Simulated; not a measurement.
# Gap against volume in glassy 66SiO2-6Al2O3-14Na2O-14Li2O (mol %) (109 atoms)

Density of this cell: 2.51 g/cm³. The cell holds 109 atoms: 23 Si, 4 Al, 10 Na, 10 Li and 62 O. Cell: a = 11.014 Å, b = 11.404 Å, c = 10.766 Å, α = 90.7°, β = 90.6°, γ = 90.5°. The starting structure: 109 atoms (23 Si, 4 Al, 10 Na, 10 Li, 62 O) placed at random at 2.41 g/cm³, melted at 4000 K for 10 ps at fixed volume with the Morse and Coulomb pair potential with partial charges (Pedone, Malavasi, Menziani, Cormack and Segre, J. Phys. Chem. B 110, 11780 (2006)). Quenched from 4000 K to 300 K at 50 K/ps and fixed volume, held 10 ps at zero pressure, then minimised at fixed cell.

Calculated with an electronic-structure code: Kohn-Sham DFT, r2SCAN, PAW (set soft_2), plane waves; cutoff 500 eV, Γ point, fixed occupations. The relaxed cell was scaled evenly and the atoms were relaxed at each volume. The gap is that between the highest filled and the lowest empty Kohn-Sham level on the run's k-points.

```
volume (Å³/atom)  gap (eV)
          11.162               4.303
          11.658               3.937
          12.030               3.674
          12.402               3.559
          12.774                   ?
          13.147               3.349
```

Task: Fit a straight line in ln V to the rows given and interpolate to the withheld row.

Worked fit:

A volume deformation potential makes the spacing linear in u = ln(V/V0), with V0 = 12.402 Å³ the relaxed volume; v is the spacing.

| u = ln(V/V0) | v (eV) |
| --- | --- |
| -0.105361 | 4.3033 |
| -0.0618762 | 3.9372 |
| -0.0304589 | 3.6736 |
| 0 | 3.5589 |
| 0.0582680 | 3.3491 |

With n = 5: mean u = -0.0278856, mean v = 3.76442, Σ(u − ū)² = 0.015364, Σ(u − ū)(v − v̄) = -0.088901. Slope b = -0.088901 / 0.015364 = -5.7862; intercept a = v̄ − b ū = 3.6031.

At the withheld volume u = 0.02956, and v = a + b u.

Prediction at 12.774: 3.432 eV. The run gave 3.434 eV, so the fit is low by 0.0020 eV (0.057 % of the value).

The slope, -5.79 eV, says that the spacing narrows on expansion. Among the rows given, the largest miss of the fit is at 12.030, by 0.11 eV (11 % of the range of the table).

Limits: The table spans 16 % in volume, wide for a linear law. Semilocal functionals tend to put gaps under measured ones. Only the Γ point is sampled. Atoms move by up to 1.1 Å in these relaxations, so the structure changes along the series. Defect or tail levels can set the spacing of a disordered cell.

Wall times in the study that this comes from, which may hold more runs than are used here (r2SCAN, Na10Li10Al4Si23O62, 109 atoms, k-mesh 1×1×1, cutoff 500 eV), all on 4 threads of Arm Neoverse V1, shared host:

| run | runs | wall time |
| --- | --- | --- |
| SCF and DOS | 1 | 74 s |
| relaxation of atoms | 5 | 7.8 to 23 min each |

[Logs are printed without paths, hosts, clocks, repeated set-up lines and the standing remarks that a program may print on its own settings, such as how far it seeks lower states.]

[Hosts, paths, dates, database ids (printed as entryN), source tags and the programs' standing remarks are cut or masked in the printed files.]
